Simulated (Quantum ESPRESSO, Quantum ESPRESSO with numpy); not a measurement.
# LiC: Seebeck coefficient, 600 K against p-type doping, fitted and tested on a withheld row

System: LiC, 2 Li and 2 C in the cell, space group Immm. Cell as run: a = 4.068, b = 4.068, c = 4.068 Å, angles 126.7, 107.2, 96.2°, 4 atoms. From the study “LiC: band edges, effective masses and transport”.

Method: DFT PBEsol, scalar-relativistic, plane waves, PseudoDojo stringent norm-conserving pseudopotentials (Quantum ESPRESSO 7.5). Settings shared by all rows: cutoff 96 Ry. At 300 K and 1e18 cm⁻³ the holes give a Lorenz number of 2.22e-8 V²/K², against 1.86e-8 for one parabolic band: non-parabolic or further bands raise it, and so does an edge that the interpolation resolves poorly, so the value is rough. At 300 K and 1e18 cm⁻³ the electrons give a Lorenz number of 2.46e-8 V²/K², against 1.86e-8 for one parabolic band: non-parabolic or further bands raise it, and so does an edge that the interpolation resolves poorly, so the value is rough. Semilocal functionals usually give gaps that are too small, and light masses that are too light along with them.

Mean of the diagonal.

Computed values, one withheld:

```csv
p-type doping (cm⁻³),"Seebeck coefficient, 600 K (μV/K)"
1.000e17,1009.4
1.000e18,811.0
3.000e18,716.4
1.000e19,612.7
3.000e19,518.2
1.000e20,?
3.000e20,322.0
1.000e21,222.8
```

Q: Fit the rows given and predict the Seebeck coefficient, 600 K at p-type doping = 1.000e20 cm⁻³.

**Law.** For a non-degenerate semiconductor the Seebeck coefficient moves by (k/e) ln 10 = 198 μV/K for each decade of carriers, a straight line in log10 n. Only rows with |S| over 200 μV/K (a picked bound, near the onset of degeneracy) and past any maximum of |S| are used. In symbols, S = c0 + c1 log10 n, with Seebeck coefficient, 600 K in μV/K.

**Fit.** Least squares on 7 rows: the means are 19.0616 for log10 n and 601.786 for the value; the sums about the means are Sxx = 11.656 and Sxy = -2295.47. So c1 = Sxy/Sxx = -196.934 and c0 = 601.786 − c1 × 19.0616 = 4355.66.

```csv
p-type doping (cm⁻³),log10 n,computed,fit,computed − fit
1.000e17,17,1009.4,1007.78,1.62
1.000e18,18,811.0,810.85,0.15
3.000e18,18.477,716.4,716.91,-0.51
1.000e19,19,612.7,613.91,-1.21
3.000e19,19.477,518.2,519.98,-1.78
3.000e20,20.477,322.0,323.04,-1.04
1.000e21,21,222.8,220.05,2.75
```

The slope is -197 μV/K a decade, 99 % of the non-degenerate 198.

**Prediction.** At p-type doping = 1.000e20 cm⁻³, log10 n = 20, so the law predicts 416.98 μV/K. The computed value is 415.0 μV/K, 1.98 below the prediction (0.5 % of it). The row lies between fitted rows, so this is an interpolation. The miss is 1.3 times the rms residual of the fit, 1.52.

Measured cost of this study's runs, whether or not they are used above (Quantum ESPRESSO's pw.x, PBEsol, LiC, 4 atoms, cutoff 96 Ry), all on 4 MPI ranks of Arm Neoverse V2, shared host:

| run | k-mesh | dense mesh | runs | wall time |
| --- | --- | --- | --- | --- |
| SCF | 6×6×6 | – | 1 | 8.5 s |
| SCF | 8×8×8 | – | 1 | 20 s |
| states at fixed density | 12×12×12 | 12×12×12 | 1 | 51 s |
| bands at fixed density | – | – | 4 | 4.1 to 45 s each |

Each time is that of one step. Some steps read the files of earlier runs, which need not all be listed here.

[Launcher and loader lines and one remark on files are left out of these logs.]

[Logs are printed without paths, hosts, clocks, repeated set-up lines and the standing remarks that a program may print on its own settings, such as how far it seeks lower states.]

[Hosts, paths, dates, database ids (printed as entryN), source tags and the programs' standing remarks are cut or masked in the printed files.]
